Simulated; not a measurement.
# The gap of Sr2Nb2O7 (Cmc2_1): a ladder of methods and an error budget, part 2 of 3

The study climbs from cheap functionals to G0W0 on Sr2Nb2O7 (Cmc2_1) and then asks what each convergence step is worth.

Density functionals, hybrids, G0W0, plane waves, PAW. Known limits of the many-body steps: not at the basis limit; no spin-orbit coupling; coarse k mesh.

So far. Step 4 (HSE06): The gap stands +1.46 eV against LDA. Step 5 (PBE0): The gap stands +2.22 eV against LDA.

In doubt: masses and optical values from hybrid runs of this build are listed as unsure (step 11), which bears on the screening that GW takes from such a start.

### Step 6. Dielectric tensor

ε∞ sets how strongly the crystal screens. Perturbation theory gives it with local fields and without a sum over empty bands.

This step: dielectric response by perturbation theory, LDA, plane waves, PAW.

Contents of input.yaml:

```yaml
crystal:
  lattice:
    - [1.9665, -13.363, 0.0]
    - [1.9665, 13.363, 0.0]
    - [0.0, 0.0, 5.683]
  atoms:
    - { symbol: Sr, position: [0.5521877735, 0.4478122265, 0.5350979701] }
    - { symbol: Sr, position: [0.4478122265, 0.5521877735, 0.0350979701] }
    - { symbol: Sr, position: [0.2884570159, 0.7115429841, 0.4875494494] }
    - { symbol: Sr, position: [0.7115429841, 0.2884570159, 0.9875494494] }
    - { symbol: Nb, position: [0.1606484813, 0.8393515187, 0.5150898079] }
    - { symbol: Nb, position: [0.8393515187, 0.1606484813, 0.0150898079] }
    - { symbol: Nb, position: [0.9434264842, 0.0565735158, 0.5349215033] }
    - { symbol: Nb, position: [0.0565735158, 0.9434264842, 0.0349215033] }
    - { symbol: O, position: [0.0935471133, 0.9064528867, 0.3315407553] }
    - { symbol: O, position: [0.9064528867, 0.0935471133, 0.8315407553] }
    - { symbol: O, position: [0.2020724294, 0.7979275706, 0.2582045411] }
    - { symbol: O, position: [0.7979275706, 0.2020724294, 0.7582045411] }
    - { symbol: O, position: [0.5473132226, 0.4526867774, 0.0581390819] }
    - { symbol: O, position: [0.4526867774, 0.5473132226, 0.5581390819] }
    - { symbol: O, position: [0.9940311537, 0.0059688463, 0.2826369759] }
    - { symbol: O, position: [0.0059688463, 0.9940311537, 0.7826369759] }
    - { symbol: O, position: [0.8925161746, 0.1074838254, 0.3171551388] }
    - { symbol: O, position: [0.1074838254, 0.8925161746, 0.8171551388] }
    - { symbol: O, position: [0.3501854685, 0.6498145315, 0.0412420124] }
    - { symbol: O, position: [0.6498145315, 0.3501854685, 0.5412420124] }
    - { symbol: O, position: [0.7875113644, 0.2124886356, 0.234822764] }
    - { symbol: O, position: [0.2124886356, 0.7875113644, 0.734822764] }
kpoints:
  mp_grid: { grid: [6, 6, 4] }
hamiltonian:
  xc: lda
scf:
  occupations: { method: fixed }
dielectric: {}
```

Launch:

```console
dft run input.yaml --threads 24 --pin off --max-ram 82944MiB --backend cuda --events-out ev --progress --plain --runs-dir out --devices 1 --max-vram 78GiB
```

Numbers of over 12 decimals in the logs are rounded to 6 here.

What it wrote:

```text
GPUs: using 1 of 1 available (devices: 1).
[...]
Crystal: 22 atoms, lattice volume = 298.680 Å³
Basis set: ecut = 420 eV, 5889 PW (Γ), exchange–correlation on 192×192×80 points (8 copies of the dense FFT grid, shifted against one another)
Bands: 110, of which v1, the nominal top of the filled ones, is band 88 counted from 1 (87 counted from 0)
Symmetry: 4 space group operations
k-points: 76 of 144 (irreducible under 1 space group operation, time reversal used)
[...]
SCF iter   1: F=—  HF=-39353.021678 eV  |F-HF|=—  |Δ(HF+E_count)|=         —  Δρ=1.82e-2  dr2=1.02e0  ethr=1.77e-3  ⟨swp⟩=5.0  Hψ=32994  notcnv=0  defer=1506
[...]
SCF iter   2: F=—  HF=-39352.838388 eV  |F-HF|=—  |Δ(HF+E_count)|=   1.83e-1  Δρ=7.56e-3  dr2=1.38e-1  ethr=5.80e-4  ⟨swp⟩=2.1  Hψ=13142  notcnv=0  defer=1499
[...]
SCF iter  15: F=-39352.804745 eV  HF=-39352.804745 eV  |F-HF|=0.00e0  |Δ(HF+E_count)|=  3.64e-11  Δρ=6.18e-8  dr2=1.42e-11  ethr=1.00e-12  ⟨swp⟩=2.7  Hψ=14076  notcnv=0
SCF 1 converged in 15 iterations: F = -39352.804745 eV  dr2 = 1.42e-11
[...]
the response reads at least the filled bands of the reference SCF and the lowest empty band at each k-point, and that SCF's band table does not vouch for those bands. The notice of the band table in this run's record says why
[...]
NSCF: frozen V_eff on 1 k-points
[...]
DFPT response loops at Γ: preconditioner auto → Resta (q_TF=auto, 2.498 Å⁻¹)  ε∞=4.8 (no band partly filled); β = 1.00, the filter's whole step (`scf.mixing.beta` (0.50) is not read by the response loops at its default; to damp them type it under 1.00, their step now; it binds the ground state too); Broyden in place of MSR1
── the response to a field inside a basis, on 8×8×6 k-points: an SCF that follows is theirs, and a resumed run solves both again ──
[...]
Bands: 89, of which v1, the nominal top of the filled ones, is band 88 counted from 1 (87 counted from 0)
k-points: 60 of 384 (time reversal used)
[...]
SCF 1 converged in 6 iterations: F = -39352.480672 eV  dr2 = 1.28e-8
[...]
SCF converged after 15 iterations
[...]
--- Dielectric response (ions clamped): 3 representative field directions + reference, inside a basis on a mesh of 384 k-points (Σ response iterations 24) ---
  ε∞ (high-frequency dielectric tensor):
        5.142689     0.000000     0.000000
        0.000000     4.538421     0.000000
        0.000000     0.000000     4.896844
  Born effective charges Z* (e; rows j = field, columns β = displacement):
    site 0:
         2.58754    0.00000    0.00000
         0.00000    2.13536    0.04699
         0.00000    0.26757    2.62932
    site 1:
         2.58754   -0.00000    0.00000
        -0.00000    2.13536   -0.04699
[...]
site 2:
[...]
site 3:
[...]
site 4:
[...]
site 5:
[...]
site 6:
[...]
site 7:
[...]
site 18:
[...]
site 19:
[...]
site 20:
[...]
-0.00000   -1.08323   -2.69336
    site 21:
        -1.86117    0.00000   -0.00000
         0.00000   -3.03998    0.96348
        -0.00000    1.08323   -2.69336
  Z* charge neutrality: 1.789e-2 e pre-enforcement
  solved inside a basis spanned on kpoints, on 8×8×6 k-points, taken by the longest dipole's decay: ε∞ is read to err by 2.7e-2, Z* by 8.2e-2 e (field_mesh: kpoints solves on kpoints); Z* is corrected for what the basis lacks
```

The job ended after 36 s (1 × NVIDIA GB200 (shared by 2 runs) with 24 threads of Arm Neoverse V2, shared host; peak memory 9.8 GiB).

Numbers from this step:

```yaml
stated_error_of_eps_infinity: 0.027
```

One over ε∞ averages 0.21, somewhat under the quarter of exact exchange in PBE0.

High-frequency dielectric tensor:

```
5.14 0.00 0.00
0.00 4.54 0.00
0.00 0.00 4.90
```

### Step 7. G0W0, 4×4×2 mesh, 146 empty bands, screening to 36 eV

Now the one-shot GW correction: screening in the RPA, then the self-energy of the levels asked for.

This step: G0W0 on LDA, plane waves, PAW.

input.yaml, as its differences from that of step 6:

```diff
@@ -29,3 +29,3 @@
 kpoints:
-  mp_grid: { grid: [6, 6, 4] }
+  mp_grid: { grid: [4, 4, 2] }
 hamiltonian:
@@ -34,2 +34,7 @@
   occupations: { method: fixed }
-dielectric: {}
+gw:
+  n_empty_bands: 146
+  ecut_chi: 36
+  qp_bands: [v4, c4]
+  qp_kpoints: band_edges
+  screening: { model: contour_deformation }
```

What it wrote:

```text
GPUs: using 1 of 1 available (devices: 1).
[...]
Crystal: 22 atoms, lattice volume = 298.680 Å³
Basis set: ecut = 420 eV, 5889 PW (Γ)
Bands: 110, of which v1, the nominal top of the filled ones, is band 88 counted from 1 (87 counted from 0)
Symmetry: 4 space group operations
[...]
k-points: 14 of 32
[...]
7    90     12.4450   -14.5022    -4.2095   -20.8310  0.7807    14.6481    14.5642  root
     7    91     12.7458   -14.8157    -4.5159   -21.4243  0.7676    14.9361    14.8386  root
[...]
13    89     11.0974   -13.9813    -3.8481   -19.8136  0.7907    13.1396    13.0816  root
    13    90     11.0974   -13.9813    -3.8481   -19.8136  0.7907    13.1396    13.0816  root
    13    91     11.7062   -13.9543    -4.0041   -19.9979  0.7875    13.8134    13.7458  root
    13    92     11.7062   -13.9543    -4.0041   -19.9979  0.7875    13.8134    13.7458  root
[key lines of the parts left out:]
SCF converged after 11 iterations
```

Run time: 12 s. Hardware: 1 × NVIDIA GB200 (shared by 2 runs) with 24 threads; peak memory 1.8 GiB; 34 s of CPU time.

Numbers from this step:

```yaml
bands_summed: 234
rpa_eps_infinity_on_this_mesh_eigenvalues: 4.465, 4.975, 4.985
plane_waves_in_the_screening_matrix: 145
g0w0_gap_on_the_mesh: 4.669 eV
k_of_the_valence_top: 0, -0.5, 0
k_of_the_conduction_bottom: 0, 0, 0
starting_gap_on_the_mesh: 2.652 eV
least_direct_g0w0_gap_on_the_computed_points: 4.809 eV
```

The gap on the mesh goes from 2.65 eV to 4.67 eV, a correction of +2.02 eV. Between the two edge states, bare exchange in place of the xc potential would open the gap by 10.68 eV, and correlation takes back 8.66 eV.

### Step 8. G0W0, 4×4×2 mesh, 414 empty bands, screening to 72 eV

Another rung: the empty bands reach about as high as the screening cutoff, so the two stay in balance.

input.yaml, as its differences from that of step 7:

```diff
@@ -35,4 +35,4 @@
 gw:
-  n_empty_bands: 146
-  ecut_chi: 36
+  n_empty_bands: 414
+  ecut_chi: 72
   qp_bands: [v4, c4]
```

What it wrote:

```text
GPUs: using 1 of 1 available (devices: 1).
[...]
Crystal: 22 atoms, lattice volume = 298.680 Å³
Basis set: ecut = 420 eV, 5889 PW (Γ)
Bands: 110, of which v1, the nominal top of the filled ones, is band 88 counted from 1 (87 counted from 0)
Symmetry: 4 space group operations
[...]
k-points: 14 of 32
[...]
7    90     12.4450   -14.5022    -4.6379   -20.8310  0.7730    14.1846    14.1359  root
     7    91     12.7458   -14.8157    -4.9276   -21.4243  0.7596    14.4864    14.4268  root
[...]
13    89     11.0974   -13.9813    -4.2814   -19.8136  0.7836    12.6803    12.6483  root
    13    90     11.0974   -13.9813    -4.2814   -19.8136  0.7836    12.6803    12.6483  root
    13    91     11.7062   -13.9543    -4.4309   -19.9979  0.7804    13.3574    13.3189  root
    13    92     11.7062   -13.9543    -4.4309   -19.9979  0.7804    13.3574    13.3189  root
[key lines of the parts left out:]
SCF converged after 11 iterations
```

Run time: 28 s. Hardware: 1 × NVIDIA GB200 (shared by 2 runs) with 24 threads; peak memory 2.6 GiB.

This step gave:

* bands summed: 502
* RPA ε∞ on this mesh (eigenvalues): 4.438, 4.908, 4.939
* plane waves in the screening matrix: 407
* G0W0 gap on the mesh: 4.273 eV
* k of the valence top: 0, -0.5, 0
* k of the conduction bottom: 0, 0, 0
* starting gap on the mesh: 2.652 eV
* least direct G0W0 gap on the computed points: 4.418 eV

Against the run with 4×4×2 mesh, 146 empty bands, screening to 36 eV, the gap moves by −0.40 eV.

### Step 9. G0W0, 4×4×2 mesh, 891 empty bands, screening to 120 eV

input.yaml, as its differences from that of step 8:

```diff
@@ -35,4 +35,4 @@
 gw:
-  n_empty_bands: 414
-  ecut_chi: 72
+  n_empty_bands: 891
+  ecut_chi: 120.0
   qp_bands: [v4, c4]
```

What it wrote:

```text
GPUs: using 1 of 1 available (devices: 1).
[...]
Crystal: 22 atoms, lattice volume = 298.680 Å³
Basis set: ecut = 420 eV, 5889 PW (Γ)
Bands: 110, of which v1, the nominal top of the filled ones, is band 88 counted from 1 (87 counted from 0)
Symmetry: 4 space group operations
[...]
k-points: 14 of 32
[...]
SCF iter   1: F=—  HF=-39353.000056 eV  |F-HF|=—  |Δ(HF+E_count)|=         —  Δρ=1.81e-2  dr2=1.01e0  ethr=1.77e-3  ⟨swp⟩=5.0  Hψ=6099  notcnv=0  defer=276
[...]
SCF iter   6: F=—  HF=-39352.785454 eV  |F-HF|=—  |Δ(HF+E_count)|=   2.19e-6  Δρ=1.23e-4  dr2=6.75e-5  ethr=1.50e-7  ⟨swp⟩=2.1  Hψ=2417  notcnv=0  defer=271
[...]
SCF iter   9: F=—  HF=-39352.785446 eV  |F-HF|=—  |Δ(HF+E_count)|=   7.60e-8  Δρ=1.08e-5  dr2=4.02e-7  ethr=1.76e-9  ⟨swp⟩=2.0  Hψ=2021  notcnv=0  defer=239
[...]
SCF iter  11: F=-39352.785446 eV  HF=-39352.785446 eV  |F-HF|=5.81e-9  |Δ(HF+E_count)|=   2.24e-9  Δρ=2.25e-6  dr2=1.81e-8  ethr=5.68e-11  ⟨swp⟩=2.0  Hψ=2828  notcnv=0
SCF 1 converged in 11 iterations: F = -39352.785446 eV  dr2 = 1.81e-8
[...]
SCF converged after 11 iterations
[...]
6    92     12.6719   -14.0741    -5.2846   -20.7575  0.7618    14.1075    14.0707  root
     7    85      7.8714   -25.6446     4.5019   -20.7719  0.7361     7.4983     7.5005  root
     7    86      7.8714   -25.6446     4.5019   -20.7719  0.7361     7.4983     7.5005  root
     7    87      8.0333   -25.7319     4.5242   -20.8714  0.7364     7.6952     7.6970  root
     7    88      8.0333   -25.7319     4.5242   -20.8714  0.7364     7.6952     7.6970  root
     7    89     12.4450   -14.5022    -4.9243   -20.8310  0.7682    13.8813    13.8495  root
     7    90     12.4450   -14.5022    -4.9243   -20.8310  0.7682    13.8813    13.8495  root
     7    91     12.7458   -14.8157    -5.2215   -21.4243  0.7543    14.1718    14.1329  root
     7    92     12.7458   -14.8157    -5.2215   -21.4243  0.7543    14.1718    14.1329  root
     8    85      7.6448   -25.7113     4.5005   -20.8118  0.7386     7.2432     7.2458  root
     8    86      7.6609   -25.5767     4.4920   -20.6880  0.7370     7.2614     7.2641  root
     8    87      7.7361   -25.5491     4.5344   -20.5700  0.7365     7.2881     7.2914  root
     8    88      8.0713   -25.7177     4.5924   -20.7506  0.7364     7.6942     7.6965  root
     8    89     11.5699   -13.6801    -4.6511   -19.6452  0.7798    12.9068    12.8839  root
     8    90     11.6242   -13.8692    -4.8298   -20.0113  0.7756    12.9610    12.9365  root
     8    91     11.8327   -14.1392    -4.7732   -20.2327  0.7715    13.1792    13.1531  root
     8    92     11.9438   -13.5328    -5.0250   -19.9232  0.7771    13.3369    13.3091  root
     9    85      7.5468   -25.4117     4.4971   -20.5160  0.7363     7.1454     7.1481  root
     9    86      7.5468   -25.4117     4.4971   -20.5160  0.7363     7.1454     7.1481  root
     9    87      7.7379   -25.4931     4.5380   -20.5737  0.7353     7.3540     7.3565  root
     9    88      7.7379   -25.4931     4.5380   -20.5737  0.7353     7.3540     7.3565  root
     9    89     11.7403   -14.0109    -4.8845   -20.2269  0.7746    13.0975    13.0717  root
     9    90     11.7403   -14.0109    -4.8845   -20.2269  0.7746    13.0975    13.0717  root
     9    91     12.0335   -13.8549    -5.0544   -20.2626  0.7710    13.4162    13.3868  root
[...]
13    85      7.4206   -25.7347     4.5111   -20.8216  0.7405     7.0160     7.0187  root
    13    86      7.4206   -25.7347     4.5111   -20.8216  0.7405     7.0160     7.0187  root
    13    87      7.6041   -25.4057     4.5300   -20.4805  0.7368     7.2063     7.2089  root
    13    88      7.6041   -25.4057     4.5300   -20.4805  0.7368     7.2063     7.2089  root
    13    89     11.0974   -13.9813    -4.5561   -19.8136  0.7793    12.3942    12.3735  root
    13    90     11.0974   -13.9813    -4.5561   -19.8136  0.7793    12.3942    12.3735  root
    13    91     11.7062   -13.9543    -4.7051   -19.9979  0.7760    13.0700    13.0447  root
    13    92     11.7062   -13.9543    -4.7051   -19.9979  0.7760    13.0700    13.0447  root
```

It took 83 s on 1 × NVIDIA GB200 (shared by 2 runs) with 24 threads; peak memory 4.4 GiB; 3.5 min of CPU time.

Numbers from this step:

```
bands summed                                 : 979
RPA ε∞ on this mesh (eigenvalues)            : 4.400, 4.863, 4.890
plane waves in the screening matrix          : 887
q-points in the mesh                         : 32
G0W0 gap on the mesh                         : 4.253 eV
k of the valence top                         : 0, -0.5, 0
k of the conduction bottom                   : 0, 0, 0
starting gap on the mesh                     : 2.652 eV
Z at the valence top                         : 0.7369
Z at the conduction bottom                   : 0.7864
least direct G0W0 gap on the computed points : 4.392 eV
```

Against the run with 4×4×2 mesh, 414 empty bands, screening to 72 eV, the gap moves by −0.02 eV.

Limits: finite bands, cutoff and mesh; no spin-orbit coupling; coarse k mesh. v1 is the top filled band, c1 the lowest empty one. Levels before and after the correction, in eV, zero at the valence-band top of each column:

```csv
,conduction bottom,valence top
Kohn-Sham,2.65,0.00
G0W0,4.25,0.00
```

```csv
,level,occupation,energy (eV)
Kohn-Sham,Γ v3,2,-0.472
Kohn-Sham,Γ v2,2,-0.382
Kohn-Sham,Γ v1,2,-0.090
Kohn-Sham,Γ c1,0,2.652
Kohn-Sham,Γ c2,0,2.928
Kohn-Sham,Γ c3,0,3.335
Kohn-Sham,(0 -0.5 0) v3,2,-0.057
Kohn-Sham,(0 -0.5 0) v2,2,-0.052
Kohn-Sham,(0 -0.5 0) v1,2,0.000
Kohn-Sham,(0 -0.5 0) c1,0,3.542
Kohn-Sham,(0 -0.5 0) c2,0,4.206
Kohn-Sham,(0 -0.5 0) c3,0,4.494
G0W0,Γ v3,2,-0.530
G0W0,Γ v2,2,-0.476
G0W0,Γ v1,2,-0.139
G0W0,Γ c1,0,4.253
G0W0,Γ c2,0,4.525
G0W0,Γ c3,0,4.973
G0W0,(0 -0.5 0) v3,2,-0.059
G0W0,(0 -0.5 0) v2,2,-0.094
G0W0,(0 -0.5 0) v1,2,0.000
G0W0,(0 -0.5 0) c1,0,5.209
G0W0,(0 -0.5 0) c2,0,5.935
G0W0,(0 -0.5 0) c3,0,6.196
```

How the two edges are built up, in eV (the quasiparticle level is the starting level plus Σx plus Σc less Vxc):

```csv
run,edge,start,Σx,Σc,Vxc,Z,QP
234 bands,valence top,8.14,-25.92,4.83,-21.05,0.75,8.10
234 bands,conduction bottom,10.79,-13.35,-3.83,-19.15,0.80,12.77
502 bands,valence top,8.14,-25.92,4.78,-21.05,0.74,8.05
502 bands,conduction bottom,10.79,-13.35,-4.27,-19.15,0.79,12.32
979 bands,valence top,8.14,-25.92,4.54,-21.05,0.74,7.80
979 bands,conduction bottom,10.79,-13.35,-4.54,-19.15,0.79,12.06
```

### Step 10. G0W0@LDA, 2×2×2 mesh, 414 empty bands, screening to 72 eV

Only the mesh changes. It samples the long-range screening, which converges on its own terms. Bands and cutoff differ from the step before, so it is read against an earlier run that matches them.

input.yaml, as its differences from that of step 9:

```diff
@@ -29,3 +29,3 @@
 kpoints:
-  mp_grid: { grid: [4, 4, 2] }
+  mp_grid: { grid: [2, 2, 2] }
 hamiltonian:
@@ -35,4 +35,4 @@
 gw:
-  n_empty_bands: 891
-  ecut_chi: 120.0
+  n_empty_bands: 414
+  ecut_chi: 72
   qp_bands: [v4, c4]
```

What it wrote:

```text
GPUs: using 1 of 1 available (devices: 1).
[...]
Crystal: 22 atoms, lattice volume = 298.680 Å³
Basis set: ecut = 420 eV, 5889 PW (Γ)
Bands: 110, of which v1, the nominal top of the filled ones, is band 88 counted from 1 (87 counted from 0)
Symmetry: 4 space group operations
[...]
k-points: 6 of 8
[...]
0    91     11.4838   -13.2220    -4.3199   -19.1065  0.7887    13.0824    13.0485  root
     0    92     11.5965   -13.8329    -4.5197   -19.9927  0.7779    13.2827    13.2367  root
[...]
5    89     11.1019   -13.8633    -4.3642   -19.8031  0.7812    12.7146    12.6775  root
     5    90     11.1019   -13.8633    -4.3642   -19.8031  0.7812    12.7146    12.6775  root
     5    91     11.6982   -13.8404    -4.5139   -19.9929  0.7781    13.3827    13.3368  root
     5    92     11.6982   -13.8404    -4.5139   -19.9929  0.7781    13.3827    13.3368  root
[key lines of the parts left out:]
SCF converged after 11 iterations
```

Elapsed: 6.7 s, on 1 × NVIDIA GB200 (shared by 2 runs) with 24 threads; peak memory 1.8 GiB.

Numbers from this step:

| Item | Value |
| --- | --- |
| bands summed | 502 |
| RPA ε∞ on this mesh (eigenvalues) | 4.435, 4.746, 4.947 |
| plane waves in the screening matrix | 407 |
| G0W0 gap on the mesh | 4.304 eV |
| k of the valence top | 0, -0.5, 0 |
| k of the conduction bottom | 0, 0, 0 |
| starting gap on the mesh | 2.648 eV |
| least direct G0W0 gap on the computed points | 4.425 eV |

Against the run with 4×4×2 mesh, 414 empty bands, screening to 72 eV, the gap moves by +0.03 eV.

### Step 11. G0W0@HSE06, 4×4×2 mesh, 414 empty bands, screening to 72 eV

One-shot GW remembers its start. Another functional's orbitals and levels show by how much.

This step: G0W0 on HSE06, plane waves, PAW.

input.yaml, as its differences from that of step 10:

```diff
@@ -29,5 +29,5 @@
 kpoints:
-  mp_grid: { grid: [2, 2, 2] }
+  mp_grid: { grid: [4, 4, 2] }
 hamiltonian:
-  xc: lda
+  xc: hse06
 scf:
```

What it wrote:

```text
GPUs: using 1 of 1 available (devices: 1).
[...]
Crystal: 22 atoms, lattice volume = 298.680 Å³
Basis set: ecut = 420 eV, 5889 PW (Γ)
Bands: 110, of which v1, the nominal top of the filled ones, is band 88 counted from 1 (87 counted from 0)
Symmetry: 4 space group operations
[...]
k-points: 14 of 32
[...]
7    89     13.2875   -14.0976    -4.3197   -19.5825  0.8080    14.4663    14.4528  root
     7    90     13.2875   -14.0976    -4.3197   -19.5825  0.8080    14.4663    14.4528  root
     7    91     13.6231   -14.3997    -4.5438   -20.0929  0.7976    14.7878    14.7724  root
[...]
13    89     11.8431   -13.3675    -4.1342   -18.5436  0.8168    12.8942    12.8851  root
    13    90     11.8431   -13.3675    -4.1342   -18.5436  0.8168    12.8942    12.8851  root
    13    91     12.5388   -13.4153    -4.1973   -18.7044  0.8144    13.6413    13.6306  root
    13    92     12.5388   -13.4153    -4.1973   -18.7044  0.8144    13.6413    13.6306  root
```

Elapsed: 82 s, on 1 × NVIDIA GB200 (shared by 2 runs) with 24 threads; peak memory 4.1 GiB; 5 min of CPU time.

This step gave:

```yaml
bands_summed: 502
rpa_eps_infinity_on_this_mesh_eigenvalues: 3.519, 3.780, 3.803
plane_waves_in_the_screening_matrix: 407
g0w0_gap_on_the_mesh: 4.693 eV
k_of_the_valence_top: 0, -0.5, 0
k_of_the_conduction_bottom: 0, 0, 0
starting_gap_on_the_mesh: 4.113 eV
least_direct_g0w0_gap_on_the_computed_points: 4.848 eV
```

Against the run with 4×4×2 mesh, 414 empty bands, screening to 72 eV on LDA, the gap moves by +0.42 eV, while the start moved by +1.46 eV.

[end of part 2 of 3]

[Paths, hosts, dates, memory and timing lines, banners, echoed tables and standing remarks are left out of the program output.]

[Logs are printed without paths, hosts, clocks, repeated set-up lines and the standing remarks that a program may print on its own settings, such as how far it seeks lower states.]

[Runs of the session that timed out or met a known fault of the program may be left out.]

[Cells called generated may have been cut or substituted from an entry of the Crystallography Open Database or the Materials Project.]

[Hosts, paths, dates, database ids (printed as entryN), source tags and the programs' standing remarks are cut or masked in the printed files.]
